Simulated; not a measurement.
# K7RbCl8 (K on 88 % of the Rb sites, one arrangement): spectral function in the small cell's zone

How much of the parent's band structure survives the second element in K7RbCl8 (K on 88 % of the Rb sites, one arrangement)?

Program: an electronic-structure code. Level of theory: DFT, LDA, plane-wave PAW, default files, scalar-relativistic. Results are calculated unless marked as measured.

The structure was built from a prototype and need not be the compound's stable phase.

## 1. The structure

It takes space group Pm-3m (No. 221, cubic). Conventional cell: a = 7.295 Å, b = 7.295 Å, c = 7.295 Å, α = 90.00°, β = 90.00°, γ = 90.00°. Nearest to K lie 8 Cl at 3.16 Å. K has 8 Cl at 3.16 Å nearest. Rb has 8 Cl at 3.16 Å nearest. Cl has 7 K at 3.16 Å and 1 Rb at 3.16 Å nearest. It derives from RbCl. How the cell was made: substitutional alloy; site: Rb; solute: K; fraction 0.875; sites picked by the rule 'random', which a small cell need not show; lattice typed at the start. Farther neighbours and most contacts between anions are not listed.

## 2. Relaxing the atoms

Atoms near a foreign or missing neighbour move off the ideal sites, so they are relaxed first.

Input file input.yaml:

```yaml
crystal:
  lattice:
    - [7.2945, 0.0, 0.0]
    - [0.0, 7.2945, 0.0]
    - [0.0, 0.0, 7.2945]
  atoms:
    - { symbol: K, position: [0.0, 0.0, 0.0] }
    - { symbol: K, position: [0.0, 0.0, 0.5] }
    - { symbol: K, position: [0.0, 0.5, 0.0] }
    - { symbol: K, position: [0.0, 0.5, 0.5] }
    - { symbol: Rb, position: [0.5, 0.0, 0.0] }
    - { symbol: K, position: [0.5, 0.0, 0.5] }
    - { symbol: K, position: [0.5, 0.5, 0.0] }
    - { symbol: K, position: [0.5, 0.5, 0.5] }
    - { symbol: Cl, position: [0.25, 0.25, 0.25] }
    - { symbol: Cl, position: [0.25, 0.25, 0.75] }
    - { symbol: Cl, position: [0.25, 0.75, 0.25] }
    - { symbol: Cl, position: [0.25, 0.75, 0.75] }
    - { symbol: Cl, position: [0.75, 0.25, 0.25] }
    - { symbol: Cl, position: [0.75, 0.25, 0.75] }
    - { symbol: Cl, position: [0.75, 0.75, 0.25] }
    - { symbol: Cl, position: [0.75, 0.75, 0.75] }
kpoints:
  mp_grid: { grid: [4, 4, 4] }
scf:
  occupations: { method: fermi_dirac, width: 0.02 }
  n_extra_bands: 13
hamiltonian:
  xc: lda
  pseudopotentials: { kind: paw }
output:
  forces: true
relax:
  f_tol: 0.04
  max_steps: 40
```

Launch:

```sh
> dft run input.yaml --threads 8 --pin off --max-ram 12288MiB --backend cpu --events-out ev --progress --plain --runs-dir out
```

Numbers of over 12 decimals in the logs are rounded to 6 here.

Output:

```text
scf.n_extra_bands = 13 over 64 filled bands (N_el = 128.0): the run solves 77 bands
Engine: dft, x86_64-unknown-linux-gnu
Pseudopotentials: kind: paw
Pseudopotential: K, paw, valence charge 9, recommended cutoff 420 eV (normal), K.paw
Pseudopotential: Rb, paw, valence charge 9, recommended cutoff 420 eV (normal), Rb.paw
Pseudopotential: Cl, paw, valence charge 7, recommended cutoff 420 eV (normal), Cl.paw
Functional definition: SPW92
  exchange = slater_x
  correlation = pw_c
Crystal: 16 atoms, lattice volume = 388.138 Å³
Basis set: ecut = 420 eV, 7521 PW (Γ)
Bands: 77, of which v1, the nominal top of the filled ones, is band 64 counted from 1 (63 counted from 0)
Symmetry: 48 space group operations
Space group: Pm-3m (ITA 221), of the structure as read, at distance tolerance 7.3e-5 Å
k-points: 10 of 64
Non-local potential: K, projectors of the file, l = 0: 3, l = 1: 2, l = 2: 2
Non-local potential: Rb, projectors of the file, l = 0: 3, l = 1: 2, l = 2: 2
Non-local potential: Cl, projectors of the file, l = 0: 2, l = 1: 2, l = 2: 2
PAW form: soft (Blöchl's): semilocal exchange-correlation on the pseudo side does not see the compensation charge
PAW frozen core: K, regenerated for the run's functional, and the local potential with it (the file was generated under x = pbe(κ = 0.804, μ = 0.219515), c = pbe(β = 0.066725))
PAW frozen core: Rb, regenerated for the run's functional, and the local potential with it (the file was generated under x = pbe(κ = 0.804, μ = 0.219515), c = pbe(β = 0.066725))
PAW frozen core: Cl, regenerated for the run's functional, and the local potential with it (the file was generated under x = pbe(κ = 0.804, μ = 0.219515), c = pbe(β = 0.066725))
PAW one-centre angular grid: K, 110 points (default); XC on 64 Gauss nodes
PAW one-centre angular grid: Rb, 110 points (default); XC on 64 Gauss nodes
PAW one-centre angular grid: Cl, 110 points (default); XC on 64 Gauss nodes
Initial density: superposition of atomic densities (neutral atoms: chi_scale 0, normalization atom), corrected by the library's trained network
Initial wavefunctions: pseudopotential atomic-orbital guess
Functional: x = slater, c = lda
SCF iter   1: F=—  HF=-22028.372276 eV  |F-HF|=—  |Δ(HF+E_count)|=         —  Δρ=7.43e-3  dr2=2.12e-1  ethr=1.77e-3  ⟨swp⟩=12.2  Hψ=4072  notcnv=0
preconditioner: auto → Resta (q_TF=auto, 2.268 Å⁻¹)  ε∞=3.0  [insulator: Δε(μ)=5.009 eV  Ē_g=13.988 eV  σ=0.020 eV  W_gap=1.00  n_scr=80 (ndim 8)  ℏωp=19.9 eV  f_vac=0.000  D(μ)=0.00/eV (n_scr^D=0)  ε∞_Penn≈3.0]
SCF iter   2: F=—  HF=-22028.313761 eV  |F-HF|=—  |Δ(HF+E_count)|=   5.85e-2  Δρ=3.66e-3  dr2=3.82e-2  ethr=1.65e-4  ⟨swp⟩=2.3  Hψ=1198  notcnv=0  defer=55
SCF iter   3: F=—  HF=-22028.302163 eV  |F-HF|=—  |Δ(HF+E_count)|=   1.16e-2  Δρ=7.30e-4  dr2=1.68e-3  ethr=2.99e-5  ⟨swp⟩=2.1  Hψ=1018  notcnv=0  defer=55
SCF iter   4: F=—  HF=-22028.301983 eV  |F-HF|=—  |Δ(HF+E_count)|=   1.80e-4  Δρ=1.08e-4  dr2=2.94e-5  ethr=1.31e-6  ⟨swp⟩=2.4  Hψ=1268  notcnv=0  defer=55
iter 5 did not close the SCF: its close was put off for the readings that it lacked (scf_convergence_deferred on its scf_iter line)
SCF iter   5: F=-22028.302001 eV  HF=-22028.302001 eV  |F-HF|=9.91e-8  |Δ(HF+E_count)|=   1.78e-5  Δρ=2.18e-5  dr2=1.67e-6  ethr=2.30e-8  ⟨swp⟩=2.7  Hψ=1272  notcnv=0  defer=55
SCF iter   6: F=-22028.302001 eV  HF=-22028.302001 eV  |F-HF|=1.47e-8  |Δ(HF+E_count)|=   3.37e-7  Δρ=3.57e-6  dr2=4.70e-8  ethr=1.30e-9  ⟨swp⟩=1.2  Hψ=2297  notcnv=0
SCF 1 converged in 6 iterations: F = -22028.302001 eV  dr2 = 4.70e-8
  greatest PAW one-centre occupation: 0.985 electrons in one spin orbital (limit 2), on the K atom at site 3 (counted from 0), in its partial waves of l = 0
relax step   1: F+E_penalty+E_count = -22028.30200123 eV  Δ(F+E_penalty+E_count) = +0.000e0 eV  max|allowed force component| = 8.081e-2 eV/Å  Δτ_max = 0.0000 Å  (6 SCF iters, dr2 threshold 4.00e-5 eV, accepted)
Initial density: handed on by an earlier stage of this run
Initial wavefunctions: those handed on with the density
iter 1 solved again at ethr=1.34e-5 eV; its pass at ethr=3.10e-3 eV (dr2=1.71e-2 eV) is discarded
SCF iter   1: F=—  HF=-22028.324964 eV  |F-HF|=—  |Δ(HF+E_count)|=         —  Δρ=1.73e-3  dr2=1.97e-2  ethr=1.34e-5  ⟨swp⟩=2.7  Hψ=2225  notcnv=0  defer=53
preconditioner: auto → Resta (q_TF=auto, 2.268 Å⁻¹)  ε∞=3.0  [insulator: Δε(μ)=5.126 eV  Ē_g=14.060 eV  σ=0.020 eV  W_gap=1.00  n_scr=80 (ndim 8)  ℏωp=19.9 eV  f_vac=0.000  D(μ)=0.00/eV (n_scr^D=0)  ε∞_Penn≈3.0]
SCF iter   2: F=—  HF=-22028.319645 eV  |F-HF|=—  |Δ(HF+E_count)|=   5.32e-3  Δρ=7.03e-4  dr2=1.59e-3  ethr=1.34e-5  ⟨swp⟩=2.1  Hψ=994  notcnv=0  defer=53
SCF iter   3: F=—  HF=-22028.319228 eV  |F-HF|=—  |Δ(HF+E_count)|=   4.16e-4  Δρ=2.03e-4  dr2=6.35e-5  ethr=1.24e-6  ⟨swp⟩=2.0  Hψ=962  notcnv=0  defer=53
SCF iter   4: F=—  HF=-22028.318291 eV  |F-HF|=—  |Δ(HF+E_count)|=   9.37e-4  Δρ=1.47e-5  dr2=1.41e-6  ethr=4.96e-8  ⟨swp⟩=2.0  Hψ=771  notcnv=0  defer=53
SCF iter   5: F=-22028.318291 eV  HF=-22028.318291 eV  |F-HF|=5.96e-9  |Δ(HF+E_count)|=   3.22e-7  Δρ=2.97e-6  dr2=1.79e-8  ethr=7.81e-11  ⟨swp⟩=5.0  Hψ=2811  notcnv=0
SCF 2 converged in 5 iterations: F = -22028.318291 eV  dr2 = 1.79e-8
relax step   2: F+E_penalty+E_count = -22028.31829064 eV  Δ(F+E_penalty+E_count) = -1.629e-2 eV  max|allowed force component| = 2.135e-2 eV/Å  Δτ_max = 0.0396 Å  (5 SCF iters, accepted)
SCF converged after 5 iterations
Free energy (F): -22028.318291 eV
Harris-Foulkes:  -22028.318291 eV  (|F-HF|=5.96e-9)
Internal energy: -22028.318291 eV  (E = F + TS)
E sigma→0 (E₀):  -22028.318291 eV
Fermi energy:    5.951375 eV
--- Per-component energies (eV) ---
  E_band       = -770.886596
  E_kinetic    = 3270.781752
  E_local      = -5474.998133  (includes V_loc(G=0)·N_el)
  E_nonlocal   = 527.229733
  E_hartree    = 1705.084832
  E_xc         = -1916.392185
  E_vxc        = -2264.765242  (∫ρ·V_xc dr)
  E_paw        = -12724.682558  (= ΣΔE_a)
  E_vpaw       = -239.305555  (= ΣTr[D̂ρ^β])
  E_aug_tail   = 0.000758  (compensation charges beyond the density's cutoff)
  E_ewald      = -7418.940183
  E_core_change = 3.597693  (= ΣΔE_core)
  E_smearing   = -0.000000  (= −TS)
  E_closure    = 0.000000  (closes the sum)
  Σ components = -22028.318291   (vs F -22028.318291, Δ=0.00e0)
--- Forces (eV/Å), atoms counted from 1 ---
  atom   1  K      0.00000000     0.00000000    -0.00000000
  atom   2  K      0.00000000     0.00000000     0.00000000
  atom   3  K      0.00000000    -0.00000000     0.00000000
  atom   4  K     -0.00000000    -0.00000000     0.00000000
  atom   5  Rb     0.00000000     0.00000000     0.00000000
  atom   6  K      0.00000000     0.00000000     0.00000000
  atom   7  K      0.00000000     0.00000000     0.00000000
  atom   8  K      0.00000000     0.00000000     0.00000000
  atom   9  Cl     0.02134852    -0.02134852    -0.02134852
  atom  10  Cl     0.02134852    -0.02134852     0.02134852
  atom  11  Cl     0.02134852     0.02134852    -0.02134852
  atom  12  Cl     0.02134852     0.02134852     0.02134852
  atom  13  Cl    -0.02134852    -0.02134852    -0.02134852
  atom  14  Cl    -0.02134852    -0.02134852     0.02134852
  atom  15  Cl    -0.02134852     0.02134852    -0.02134852
  atom  16  Cl    -0.02134852     0.02134852     0.02134852
  max |Σ_I F_I| component: 1.39e-17 eV/Å
--- Relaxed structure (2 steps of the walk, 2 accepted, 0 SCFs on fresh bases) ---
  F+E_penalty+E_count = -22028.31829064 eV   max|allowed force component| = 2.135e-2 eV/Å
  atoms:
    - { symbol: K, position: [1.783593950212633e-19, 0.0, 0] }
    - { symbol: K, position: [1.7835939502126331e-19, 0.0, 0.5] }
    - { symbol: K, position: [1.7835939502126331e-19, 0.5, 0.0] }
    - { symbol: K, position: [1.7835939502126331e-19, 0.5, 0.5] }
    - { symbol: Rb, position: [0.5, 0.0, 0] }
    - { symbol: K, position: [0.5, 0, 0.5] }
    - { symbol: K, position: [0.5, 0.5, 0] }
    - { symbol: K, position: [0.5, 0.5, 0.5] }
    - { symbol: Cl, position: [0.246864, 0.253136, 0.253136] }
    - { symbol: Cl, position: [0.246864, 0.253136, 0.746864] }
    - { symbol: Cl, position: [0.246864, 0.746864, 0.253136] }
    - { symbol: Cl, position: [0.246864, 0.746864, 0.746864] }
    - { symbol: Cl, position: [0.753136, 0.253136, 0.253136] }
    - { symbol: Cl, position: [0.753136, 0.253136, 0.746864] }
    - { symbol: Cl, position: [0.753136, 0.746864, 0.253136] }
    - { symbol: Cl, position: [0.753136, 0.746864, 0.746864] }
```

Run time: 3.4 s. Hardware: 8 threads of AMD EPYC 7B13 (Zen 3), shared host; peak memory 1.6 GiB; 23 s of CPU time.

The steps of the relaxation:

```
step  energy less that of the first step (eV)  largest force component (eV/Å)
   1                                   0.0000                          0.0808
   2                                  -0.0163                          0.0213
```

The run keeps the 48 symmetry operations that it works with, so distortions that break them were not tested.

The atoms that moved most (Å):

| atom | dx | dy | dz | length |
| --- | --- | --- | --- | --- |
| Cl16 | 0.023 | -0.023 | -0.023 | 0.040 |
| Cl15 | 0.023 | -0.023 | 0.023 | 0.040 |
| Cl14 | 0.023 | 0.023 | -0.023 | 0.040 |
| Cl13 | 0.023 | 0.023 | 0.023 | 0.040 |
| Cl12 | -0.023 | -0.023 | -0.023 | 0.040 |
| Cl11 | -0.023 | -0.023 | 0.023 | 0.040 |
| Cl10 | -0.023 | 0.023 | -0.023 | 0.040 |
| Cl9 | -0.023 | 0.023 | 0.023 | 0.040 |

Final coordinates:

```cif
data_structure
_symmetry_space_group_name_H-M 'P 1'
_symmetry_Int_Tables_number 1
_cell_length_a 7.2945
_cell_length_b 7.2945
_cell_length_c 7.2945
_cell_angle_alpha 90.000
_cell_angle_beta 90.000
_cell_angle_gamma 90.000
_cell_volume 388.14
loop_
_atom_site_label
_atom_site_type_symbol
_atom_site_fract_x
_atom_site_fract_y
_atom_site_fract_z
_atom_site_occupancy
K1 K 0.00000 0.00000 0.00000 1
K2 K 0.00000 0.00000 0.50000 1
K3 K 0.00000 0.50000 0.00000 1
K4 K 0.00000 0.50000 0.50000 1
Rb5 Rb 0.50000 0.00000 0.00000 1
K6 K 0.50000 0.00000 0.50000 1
K7 K 0.50000 0.50000 0.00000 1
K8 K 0.50000 0.50000 0.50000 1
Cl9 Cl 0.24686 0.25314 0.25314 1
Cl10 Cl 0.24686 0.25314 0.74686 1
Cl11 Cl 0.24686 0.74686 0.25314 1
Cl12 Cl 0.24686 0.74686 0.74686 1
Cl13 Cl 0.75314 0.25314 0.25314 1
Cl14 Cl 0.75314 0.25314 0.74686 1
Cl15 Cl 0.75314 0.74686 0.25314 1
Cl16 Cl 0.75314 0.74686 0.74686 1
```

Numbers from this step:

* free energy: -22028.3183 eV
* Fermi energy: 5.951 eV
* gap by band count: 5.128 eV
* symmetry operations: 48

The relaxation ends 1.0 meV an atom lower, with a largest force component of 0.021 eV/Å.

## 3. Effective bands

The supercell folds the bands of 8 small cells together. Projecting each state on the small cell's wave vectors undoes that and gives the initial-state part of what angle-resolved photoemission maps, without matrix elements.

Input file input.yaml:

```yaml
crystal:
  lattice:
    - [7.2945, 0.0, 0.0]
    - [0.0, 7.2945, 0.0]
    - [0.0, 0.0, 7.2945]
  atoms:
    - { symbol: K, position: [0.0, 0.0, 0.0] }
    - { symbol: K, position: [0.0, 0.0, 0.5] }
    - { symbol: K, position: [0.0, 0.5, 0.0] }
    - { symbol: K, position: [0.0, 0.5, 0.5] }
    - { symbol: Rb, position: [0.5, 0.0, 0.0] }
    - { symbol: K, position: [0.5, 0.0, 0.5] }
    - { symbol: K, position: [0.5, 0.5, 0.0] }
    - { symbol: K, position: [0.5, 0.5, 0.5] }
    - { symbol: Cl, position: [0.2468637183, 0.2531362817, 0.2531362817] }
    - { symbol: Cl, position: [0.2468637183, 0.2531362817, 0.7468637183] }
    - { symbol: Cl, position: [0.2468637183, 0.7468637183, 0.2531362817] }
    - { symbol: Cl, position: [0.2468637183, 0.7468637183, 0.7468637183] }
    - { symbol: Cl, position: [0.7531362817, 0.2531362817, 0.2531362817] }
    - { symbol: Cl, position: [0.7531362817, 0.2531362817, 0.7468637183] }
    - { symbol: Cl, position: [0.7531362817, 0.7468637183, 0.2531362817] }
    - { symbol: Cl, position: [0.7531362817, 0.7468637183, 0.7468637183] }
kpoints:
  mp_grid: { grid: [4, 4, 4] }
scf:
  occupations: { method: fermi_dirac, width: 0.02 }
  n_extra_bands: 20
hamiltonian:
  xc: lda
  pseudopotentials: { kind: paw }
output:
  forces: true
  stress: true
  efg: { contact_densities: true }
  dos:
    projected: true
    de: 0.05
    e_range: [-30, 12]
    method: { smearing: { sigma: 0.1, scheme: gaussian } }
  eigenstates:
    kpoints:
      - [0.0, 0.0, 0.0]
      - [0.0, 0.16666667, 0.0]
      - [0.0, 0.33333333, 0.0]
      - [0.0, 0.5, 0.0]
      - [0.0, -0.33333333, 0.0]
      - [0.0, -0.16666667, 0.0]
      # [... 31 more points ...]
      - [0.0, 0.0, 0.33333333]
      - [0.0, 0.0, 0.16666667]
    e_range: [-12.0, 8.0]
    unfold: { supercell_matrix: [[2, 0, 0], [0, 2, 0], [0, 0, 2]] }
```

Output:

```text
[...]
Rb: output.efg is read without spin–orbit coupling, which moves field gradients at and beside such atoms by some per cent and up to a factor of two; PAW files take it under magnetization.noncollinear and magnetization.spin_orbit
[...]
Crystal: 16 atoms, lattice volume = 388.138 Å³
Basis set: ecut = 420 eV, 7521 PW (Γ)
Bands: 84, of which v1, the nominal top of the filled ones, is band 64 counted from 1 (63 counted from 0)
Symmetry: 48 space group operations
[...]
k-points: 10 of 64
[...]
SCF iter   1: F=—  HF=-22028.389093 eV  |F-HF|=—  |Δ(HF+E_count)|=         —  Δρ=7.44e-3  dr2=2.13e-1  ethr=1.77e-3  ⟨swp⟩=11.5  Hψ=4752  notcnv=0  defer=1
[...]
SCF iter   6: F=-22028.318291 eV  HF=-22028.318291 eV  |F-HF|=1.03e-8  |Δ(HF+E_count)|=   6.91e-7  Δρ=3.64e-6  dr2=5.34e-8  ethr=7.81e-11  ⟨swp⟩=10.2  Hψ=4707  notcnv=0
SCF 1 converged in 6 iterations: F = -22028.318291 eV  dr2 = 5.34e-8
[...]
NSCF: frozen V_eff on 39 k-points
SCF converged after 6 iterations
Free energy (F): -22028.318291 eV
[...]
Internal energy: -22028.318291 eV  (E = F + TS)
E sigma→0 (E₀):  -22028.318291 eV
Fermi energy:    5.951379 eV
[...]
--- Forces (eV/Å), atoms counted from 1 ---
  atom   1  K      0.00000000    -0.00000000     0.00000000
  atom   2  K      0.00000000     0.00000000     0.00000000
  atom   3  K      0.00000000    -0.00000000    -0.00000000
  atom   4  K     -0.00000000    -0.00000000     0.00000000
  atom   5  Rb     0.00000000    -0.00000000    -0.00000000
  atom   6  K      0.00000000    -0.00000000     0.00000000
  atom   7  K     -0.00000000    -0.00000000     0.00000000
  atom   8  K     -0.00000000     0.00000000     0.00000000
  atom   9  Cl     0.02135105    -0.02135105    -0.02135105
  atom  10  Cl     0.02135105    -0.02135105     0.02135105
  atom  11  Cl     0.02135105     0.02135105    -0.02135105
  atom  12  Cl     0.02135105     0.02135105     0.02135105
  atom  13  Cl    -0.02135105    -0.02135105    -0.02135105
  atom  14  Cl    -0.02135105    -0.02135105     0.02135105
  atom  15  Cl    -0.02135105     0.02135105    -0.02135105
  atom  16  Cl    -0.02135105     0.02135105     0.02135105
  max |Σ_I F_I| component: 2.08e-17 eV/Å
--- Stress (GPa, compression-positive) ---
        0.231579       0.000000       0.000000
        0.000000       0.231579       0.000000
        0.000000       0.000000       0.231579
  P = ⅓ Tr σ = 0.2316 GPa (2.316 kbar)
--- PAW observables at the nuclei: V_zz in 10²¹ V/m², potentials from the cell's mean, atoms counted from 1 ---
  atom   1  K  V_zz =    +0.250624   η = 0.0000   by run symmetry: allowed
            electrostatic potential = -2064.887011 V   contact ρ = 34516.901419 e/Å³
  atom   2  K  V_zz =    -0.177084   η = 0.0000   by run symmetry: allowed
            electrostatic potential = -2065.020957 V   contact ρ = 34516.956044 e/Å³
  atom   3  K  V_zz =    -0.177084   η = 0.0000   by run symmetry: allowed
            electrostatic potential = -2065.020957 V   contact ρ = 34516.956044 e/Å³
  atom   4  K  V_zz =    +0.000000   η = 0.0000   by run symmetry: forbidden
            electrostatic potential = -2065.161944 V   contact ρ = 34517.035053 e/Å³
  atom   5  Rb V_zz =    -0.000000   η = 0.0000   by run symmetry: forbidden
            electrostatic potential = -5305.402220 V   contact ρ = 360324.593255 e/Å³
  atom   6  K  V_zz =    +0.250624   η = 0.0000   by run symmetry: allowed
            electrostatic potential = -2064.887011 V   contact ρ = 34516.901419 e/Å³
  atom   7  K  V_zz =    +0.250624   η = 0.0000   by run symmetry: allowed
            electrostatic potential = -2064.887011 V   contact ρ = 34516.901419 e/Å³
  atom   8  K  V_zz =    -0.177084   η = 0.0000   by run symmetry: allowed
            electrostatic potential = -2065.020957 V   contact ρ = 34516.956044 e/Å³
  atom   9  Cl V_zz =    -0.549721   η = 0.0000   by run symmetry: allowed
            electrostatic potential = -1775.435143 V   contact ρ = 23904.111975 e/Å³
  atom  10  Cl V_zz =    -0.549721   η = 0.0000   by run symmetry: allowed
            electrostatic potential = -1775.435143 V   contact ρ = 23904.111975 e/Å³
  atom  11  Cl V_zz =    -0.549721   η = 0.0000   by run symmetry: allowed
            electrostatic potential = -1775.435143 V   contact ρ = 23904.111975 e/Å³
  atom  12  Cl V_zz =    -0.549721   η = 0.0000   by run symmetry: allowed
            electrostatic potential = -1775.435143 V   contact ρ = 23904.111975 e/Å³
  atom  13  Cl V_zz =    -0.549721   η = 0.0000   by run symmetry: allowed
            electrostatic potential = -1775.435143 V   contact ρ = 23904.111975 e/Å³
  atom  14  Cl V_zz =    -0.549721   η = 0.0000   by run symmetry: allowed
            electrostatic potential = -1775.435143 V   contact ρ = 23904.111975 e/Å³
  atom  15  Cl V_zz =    -0.549721   η = 0.0000   by run symmetry: allowed
            electrostatic potential = -1775.435143 V   contact ρ = 23904.111975 e/Å³
  atom  16  Cl V_zz =    -0.549721   η = 0.0000   by run symmetry: allowed
            electrostatic potential = -1775.435143 V   contact ρ = 23904.111975 e/Å³
--- Band table (eV; the first three rows and the last of 10) ---
  k-point 0: bands = [... 60 lower, 3.1550, 3.3578, 3.3753, 3.3753, 8.5031, 9.1693, 9.1693, 9.3636, ... 16 higher]
  k-point 1: bands = [... 60 lower, 3.1439, 3.1439, 3.3149, 3.3273, 8.9271, 9.4298, 9.4980, 9.5398, ... 16 higher]
  k-point 2: bands = [... 60 lower, 3.1927, 3.2038, 3.2087, 3.2267, 9.8330, 9.8552, 9.8596, 9.9673, ... 16 higher]
  k-point 9: bands = [... 60 lower, 2.3801, 2.4665, 2.4665, 2.4665, 11.4483, 11.4483, 11.4483, 11.4700, ... 16 higher]
```

Run time: 11 s. Hardware: 8 threads; peak memory 1.9 GiB; 81 s of CPU time.

Reading the cycles: dr2 is the Hartree energy of the density residual (eV), the measure of convergence; HF is the Harris–Foulkes estimate of the energy, which meets the free energy F at convergence.

Numbers from this step:

| Property | Result |
| --- | --- |
| pressure | 0.2316 GPa |
| gap on the k-mesh | 5.128 eV |
| zero of energy | valence-band maximum |
| share of occupied states in no projected shell | 0.0051 of the occupied states in the window |

(Continued in part 2 of 3.)

[Logs are printed without paths, hosts, clocks, repeated set-up lines and the standing remarks that a program may print on its own settings, such as how far it seeks lower states.]

[Hosts, paths, dates, database ids (printed as entryN), source tags and the programs' standing remarks are cut or masked in the printed files.]

[Maps of the electrostatic potential energy from the program leave out the sawtooth potential of an applied field or a dipole correction, so their vacuum need not be flat; work functions include it.]
